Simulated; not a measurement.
# Calculated records

```json
{"subject": "Dielectric function and optical constants of Ca3GeS (model structure)", "lattice_ang": [[5.256, 0.0, -0.0], [0.0, 5.256, -0.0], [-0.0, -0.0, 5.256]], "atoms": [["Ge", 0.0, 0.0, 0.0], ["Ca", 0.5, 0.5, 0.0], ["Ca", 0.5, 0.0, 0.5], ["Ca", 0.0, 0.5, 0.5], ["S", 0.5, 0.5, 0.5]], "method": "DFT, PBE, plane-wave PAW, default files, scalar-relativistic, independent-particle optical response without local fields (and 2 further levels or steps)", "program": "unnamed code", "settings_of_one_run": "response mesh 8×8×8, line width 0.15 eV, carrier damping 0.1 eV, cutoff 420 eV, Fermi-Dirac occupations, smearing width 0.05 eV, geometry relaxed", "cost": "3 runs, 75 s in all on 4 threads of Intel Xeon Platinum 8488C (Sapphire Rapids), shared host (the runs of this entry)", "notes": "The structure was built from a prototype and need not be the compound’s stable phase. The program’s warnings: optics on partly filled bands. The gap is so small that the smearing puts carriers across it; at a true gap they would be absent, and excitons are missing too. The Fermi-Dirac width of 0.05 eV acts as an electron temperature of 580 K in the carriers’ term. In the base run ε includes the program’s bounded estimate of what the bands above those summed add. Along x the bare Drude plasma energy is 0.3 eV; Re ε first rises through zero at 2.43 eV, higher, since interband strength adds to the carriers’. Im ε is 13 there, so the loss peak at that energy is weak. The cell grew by 20 % in the relaxation, which can come from the guessed start or, where layers or molecules are weakly bound, from the missing dispersion term; a larger cell lowers ε.", "results": {"gap_on_the_path": "0.0222 eV", "least_direct_gap_on_the_path": "0.0222 eV", "main_peak_of_the_optical_conductivity_above_1_ev_first_axis": "1.94 eV", "drude_plasma_energy_first_axis": "0.324 eV", "centre_of_weight_of_the_strongest_loss_peak_in_the_window_first_axis": "12.2 eV"}}
```

[Logs are printed without paths, hosts, clocks, repeated set-up lines and the standing remarks that a program may print on its own settings, such as how far it seeks lower states.]

[Hosts, paths, dates, database ids (printed as entryN), source tags and the programs' standing remarks are cut or masked in the printed files.]
